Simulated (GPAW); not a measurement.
Planning a run of GPAW 26.7.0 on LiCNO (R3m). The input:

```python
import json
import numpy as np
from gpaw.mpi import world
from gpaw.response.g0w0 import G0W0

gw = G0W0('full.gpw',
    filename='gw',
    kpts=[0, 12],
    bands=(6, 10),
    ecut=64,
    nbands=51,
    integrate_gamma='1BZ',
    ppa=True)
gw.calculate()
res = {mode: {k: v for k, v in r.items() if k != 'sigma_eskwn'}
       for mode, r in gw.all_results.items()}

if world.rank == 0:
    with open('result.json', 'w') as f:
        json.dump(res, f, default=lambda x: x.tolist())
```

```sh
mpirun -n 4 gpaw python run.py
```

The stored states that it reads are on a 4×4×4 mesh. Symmetry: R3m, No. 160, trigonal system. The conventional cell has a = 3.288 Å, b = 3.288 Å, c = 14.286 Å, α = 90.00°, β = 90.00°, γ = 120.00°. Li has 3 N at 2.18 Å and 3 O at 2.28 Å nearest. C has 1 N at 1.19 Å and 1 O at 1.23 Å nearest. N has 1 C at 1.19 Å and 3 Li at 2.18 Å nearest. O has 1 C at 1.23 Å and 3 Li at 2.28 Å nearest. Farther neighbours and most contacts between anions are not listed.

**Question.** Estimate wall time and host memory on 4 MPI ranks of Arm Neoverse V1, shared host.

It took 4.9 min; on shared hardware allow 2.5 min to 9.9 min. Peak host memory was 1.4 GiB.

The screening grows as filled bands × empty bands × pairs of k points, times the square of the screening basis for the matrix.

[Paths, hosts, dates, memory and timing lines, banners, echoed tables and standing remarks are left out of the program output.]

[Logs are printed without paths, hosts, clocks, repeated set-up lines and the standing remarks that a program may print on its own settings, such as how far it seeks lower states.]

[Runs of the session that timed out or met a known fault of the program may be left out.]

[Hosts, paths, dates, database ids (printed as entryN), source tags and the programs' standing remarks are cut or masked in the printed files.]
